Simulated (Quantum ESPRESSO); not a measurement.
# Energy mapping worked by hand: GdIn3

Can a spin model with two couplings foretell the energy of a further order of GdIn3?

Main program and level: Quantum ESPRESSO 7.5; PBE with U = 4.8 eV on Gd f (atomic projectors); plane waves with SSSP 1.3 efficiency PBE potentials, no spin-orbit coupling.

**1. The starting structure**

Symmetry: Pm-3m, No. 221, cubic system. Conventional cell: a = 4.639 Å, b = 4.639 Å, c = 4.639 Å, α = 90.00°, β = 90.00°, γ = 90.00°. Nearest to Gd lie 12 In at 3.28 Å. Nearest to In lie 4 Gd at 3.28 Å and 8 In at 3.28 Å. Farther neighbours are not listed.

Structure file:

```cif
data_structure
_symmetry_space_group_name_H-M 'P 1'
_symmetry_Int_Tables_number 1
_cell_length_a 4.6393
_cell_length_b 4.6393
_cell_length_c 4.6393
_cell_angle_alpha 90.000
_cell_angle_beta 90.000
_cell_angle_gamma 90.000
_cell_volume 99.85
loop_
_atom_site_label
_atom_site_type_symbol
_atom_site_fract_x
_atom_site_fract_y
_atom_site_fract_z
_atom_site_occupancy
Gd1 Gd 0.00000 0.00000 0.00000 1
In2 In 0.50000 0.00000 0.50000 1
In3 In 0.00000 0.50000 0.50000 1
In4 In 0.50000 0.50000 0.00000 1
```

The cell comes from Materials Project 2023-11-01, a database of computed structures, and need not be the stable phase.

**2. The parallel order**

All energies count from this run.

pw.in reads:

```
&CONTROL
  calculation = 'scf'
  prefix = 'pwscf'
  outdir = './tmp'
  pseudo_dir = './pseudo'
  disk_io = 'nowf'
/
&SYSTEM
  ibrav = 0
  celldm(1) = 8
  nat = 4
  ntyp = 2
  ecutwfc = 50
  ecutrho = 400
  nbnd = 41
  occupations = 'smearing'
  smearing = 'fd'
  degauss = 0.00734986
  nspin = 2
  starting_magnetization(1) = 0.3889
  starting_magnetization(2) = 0
/
&ELECTRONS
  conv_thr = 8d-09
  electron_maxstep = 150
  mixing_beta = 0.3
/
ATOMIC_SPECIES
Gd    157.2500 Gd.paw.z_18.atompaw.wentzcovitch.v1.2.upf
In    114.8180 In.pbe-dn-rrkjus_psl.0.2.2.UPF
CELL_PARAMETERS alat
   1.0958853136559    0.0000000000000    0.0000000000000
   0.0000000000000    1.0958853136559    0.0000000000000
   0.0000000000000    0.0000000000000    1.0958853136559
ATOMIC_POSITIONS crystal
Gd      0.0000000000    0.0000000000    0.0000000000
In      0.5000000000    0.0000000000    0.5000000000
In      0.0000000000    0.5000000000    0.5000000000
In      0.5000000000    0.5000000000    0.0000000000
K_POINTS automatic
6 6 6 0 0 0
HUBBARD {atomic}
U Gd-4f 4.8000
```

On the command line:

```sh
$ OMP_NUM_THREADS=1 mpirun -n 4 pw.x -nk 4 -in pw.in > pw.out
```

Output:

```text
Program PWSCF v.7.5 starts
     [... lines left out ...]
     number of atoms/cell      =            4
     [... lines left out ...]
     number of electrons       =        57.00
     number of Kohn-Sham states=           41
     kinetic-energy cutoff     =      50.0000  Ry
     charge density cutoff     =     400.0000  Ry
     scf convergence threshold =      8.0E-09
     [... lines left out ...]
     48 Sym. Ops., with inversion, found
     [... lines left out ...]
     number of k points=    20  Fermi-Dirac smearing, width (Ry)=  0.0073
     [... lines left out ...]
     iteration # 11     ecut=    50.00 Ry     beta= 0.30
     [... lines left out ...]
     Magnetic moment per site  (integrated on atomic sphere of radius R)
     atom   1 (R=0.320)  charge= 16.0518  magn=  7.1298
     atom   2 (R=0.320)  charge= 11.8649  magn= -0.0174
     atom   3 (R=0.320)  charge= 11.8649  magn= -0.0174
     atom   4 (R=0.320)  charge= 11.8649  magn= -0.0174
     [... lines left out ...]
     Tr[ns(  1)] (up, down, total) =   7.01049  0.02547  7.03596
     [... lines left out ...]
     the Fermi energy is    12.2696 ev
!    total energy              =   -1118.64900866 Ry
     estimated scf accuracy    <          5.6E-09 Ry
     smearing contrib. (-TS)   =      -0.00373466 Ry
     [... lines left out ...]
     total magnetization       =     7.14 Bohr mag/cell
     absolute magnetization    =     7.31 Bohr mag/cell
     convergence has been achieved in  11 iterations
   JOB DONE.
```

Elapsed: 57 s, on 4 MPI ranks of Intel Xeon Platinum 8375C at 2.90GHz (Ice Lake), shared host; peak memory 1.4 GiB.

Spin moment in the atom's sphere by atom:

| atom | spin moment in the atom's sphere (μB) |
| --- | --- |
| Gd1 | 7.13 |
| In2 | -0.02 |
| In3 | -0.02 |
| In4 | -0.02 |

Numbers from this step:

* smearing term TS: 0.05081 eV
* magnetization: 7.145 μB
* absolute magnetization: 7.313 μB
* final state: ferromagnetic

**3. The orders used for the fit**

The other orders were run with the same settings, on meshes that hold the same points. Free energies are divided by the number of Gd atoms; q is in fractions of the reciprocal vectors of the first run's cell.

| order | atoms | mesh | free energy (eV) | eV per Gd | largest moment (μB) |
| --- | --- | --- | --- | --- | --- |
| F + | 4 | 6×6×6 | -15219.9951 | -15219.9951 | 7.13 |
| AF q=(1/2,1/2,1/2) +- | 8 | 3×6×6 | -30439.9989 | -15219.9994 | 7.15 |
| AF q=(0,0,1/2) +- | 8 | 6×6×3 | -30440.0125 | -15220.0063 | 7.17 |

**4. Counting neighbours**

With E = −Σ J e_i·e_j over ordered pairs of unit vectors, turning a neighbour from parallel to opposed costs 2J a Gd atom. So an order lies 2 Σ n J over the parallel one, n being the opposed neighbours in each shell.

| shell | distance (Å) | neighbours | opposed in AF q=(1/2,1/2,1/2) +- | opposed in AF q=(0,0,1/2) +- | opposed in AF q=(0,1/2,1/2) +- |
| --- | --- | --- | --- | --- | --- |
| J1 | 4.64 | 6 | 6 | 2 | 4 |
| J2 | 6.56 | 12 | 0 | 8 | 8 |
| J3 | 8.04 | 8 | 8 | 8 | 0 |

Only J1 and J2 are kept.

**5. Solving**

```
2 × 6 × J1 = -4.3 meV    (AF q=(1/2,1/2,1/2) +-)
2 × 2 × J1 + 2 × 8 × J2 = -11.1 meV    (AF q=(0,0,1/2) +-)
J1 = -0.36 meV
J2 = -0.60 meV
```

**6. The test**

The couplings now give the orders that were left out:

```
2 × 4 × (-0.36) + 2 × 8 × (-0.60) = -12.5 meV    (AF q=(0,1/2,1/2) +-)
```

The runs themselves:

| order | atoms | mesh | free energy (eV) | eV per Gd | largest moment (μB) | over the parallel order (meV) | foretold (meV) |
| --- | --- | --- | --- | --- | --- | --- | --- |
| AF q=(0,1/2,1/2) +- | 8 | 6×3×6 | -30440.0204 | -15220.0102 | 7.19 | -15.1 | -12.5 |

**7. Results**

| Quantity | Value |
| --- | --- |
| J1 (Gd–Gd at 4.64 Å) | -0.36 meV |
| J2 (Gd–Gd at 6.56 Å) | -0.6 meV |
| largest miss on the orders left out | 2.6 meV |

What this shows: The model misses the order left out by 2.6 meV, 17 % of the largest energy difference, so it holds only roughly. The largest moment changes by 0.79 % between the orders. Shells that were dropped are folded into the couplings or show in the miss. The 4f shell is half filled, so the spin-only picture is fair. Energies are free energies at an electronic temperature of 1160 K, which lowers moments and differences where the moments are itinerant.

[Logs and program files are shortened in this print: banners, set-up blocks, solver, clock and traceback lines can be left out without a mark of their own.]

[Logs are printed without paths, hosts, clocks, repeated set-up lines and the standing remarks that a program may print on its own settings, such as how far it seeks lower states.]

[Hosts, paths, dates, database ids (printed as entryN), source tags and the programs' standing remarks are cut or masked in the printed files.]

[Where a cell is said to come from a database of computed structures, the database is the Materials Project.]
